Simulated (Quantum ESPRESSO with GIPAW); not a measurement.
# MgO: how strain moves the 25Mg line

GIPAW runs (PBEsol, plane-wave PAW from pslibrary 1.0.0 recipes, cutoffs 65 and 390 Ry, one 8×8×5 mesh for all shielding runs; Quantum ESPRESSO with GIPAW, a patched development version; no spin-orbit coupling, no macroscopic shape term) on MgO, space group P6_3mc before straining. The cell below is strained in the basal plane, with the c axis held, and the atoms are relaxed in pw.x at each strain, zero included.

```xyz
4
Lattice="3.3078 0.0000 0.0000 -1.6539 2.8646 0.0000 0.0000 0.0000 4.9829" Properties=species:S:1:pos:R:3 pbc="T T T"
Mg    1.6539    0.9549    2.5022
Mg    0.0000    1.9098    0.0108
O     1.6539    0.9549    4.4968
O     0.0000    1.9098    2.0053
```

The cell is a computed entry of the Materials Project; it need not be the form that is stable at ambient conditions.

The bonds are those of Mg (atom 1; MgO4). One row is withheld.

| strain (%) | mean bond (Å) | σ_iso Mg (ppm) | σ_iso O (ppm) | span Mg (ppm) |
| --- | --- | --- | --- | --- |
| -1.5 | 1.9567 | 493.49 | 193.24 | 20.1 |
| -1.125 | 1.9622 | 494.89 | 193.56 | 20.6 |
| -0.75 | 1.9676 | 496.29 | 193.85 | 20.9 |
| 0 | 1.9786 | 499.04 | 194.35 | 21.7 |
| +0.375 | 1.9840 | ? | ? | ? |
| +0.75 | 1.9895 | 501.68 | 194.73 | 21.8 |
| +1.5 | 2.0006 | 504.28 | 195.02 | 22.1 |

**Task.** Fit σ_iso of Mg against strain, judge whether a straight line is enough, and predict the withheld row at +0.375 %.

1. With n = 6: Σx = -1.125, Σy = 2989.67, Σx² = 6.8906, Σxy = -536.524.

2. Slope b = (nΣxy − ΣxΣy)/(nΣx² − (Σx)²) = 3.60 ppm per %, intercept a = (Σy − bΣx)/n = 498.95 ppm.

3. Residuals (run less line), in the order of the table: -0.06, -0.01, +0.04, +0.09, +0.03, -0.07 ppm. They bend in one sense; the largest is 0.8 % of the range of σ, so a line serves for most purposes and a parabola takes up the rest: σ = 499.03 + 3.598 x − 0.065 x², with residuals of 0.01 ppm or less.

4. At +0.375 % (inside the fitted range) the line gives 500.30 ppm and the parabola 500.37 ppm.

5. The run gives:

| strain (%) | mean bond (Å) | σ_iso Mg (ppm) | σ_iso O (ppm) | span Mg (ppm) |
| --- | --- | --- | --- | --- |
| +0.375 | 1.9840 | 500.32 | 194.55 | 21.2 |

Prediction less run: the line misses by -0.02 ppm, the parabola by +0.05 ppm. By the parabola, a strain of +1 % changes σ of Mg by +3.53 ppm and one of −1 % by -3.66 ppm; the mean slope is +3.60 ppm per %, or 2.5 ppm for 0.01 Å of mean bond length. The shift moves the opposite way, scaled by the slope of a reference line. Over the table σ of O goes from 193.24 to 195.02 ppm. Zero strain is the database's lattice with relaxed atoms, not this functional's rest cell, and neither cutoff nor mesh was tested for the slopes. The omitted shape term, common to all sites, changes with strain too. This build of gipaw.x prints that it is not audited and that its numbers are no references by themselves. The relaxations ran on cheaper settings and stop at small residual forces, which adds noise that small residuals can't be told from. 25Mg is quadrupolar, so a real line also moves with the field gradient, which is not computed here. pw.x warned of eigenvalues not converged in some cycles of these runs, which then met the threshold.

Measured cost of this study's runs, whether or not they are used above (PBEsol, MgO, 4 atoms, k-mesh 8×8×5, cutoff 65 Ry), all on 4 MPI ranks of Arm Neoverse V2, shared host:

| program | run | runs | wall time |
| --- | --- | --- | --- |
| Quantum ESPRESSO's pw.x | SCF | 7 | 15 to 23 s each |
| Quantum ESPRESSO's gipaw.x | NMR shieldings | 7 | 1.9 to 3.4 min each |

Each time is that of one step. Some steps read the files of earlier runs, which need not all be listed here.

[Banner, clock, file and message-heading lines were taken out of the pw.x and gipaw.x logs.]

[Logs are printed without paths, hosts, clocks, repeated set-up lines and the standing remarks that a program may print on its own settings, such as how far it seeks lower states.]

[Hosts, paths, dates, database ids (printed as entryN), source tags and the programs' standing remarks are cut or masked in the printed files.]

[This study's Quantum ESPRESSO runs used a patched development version (8.0dev).]
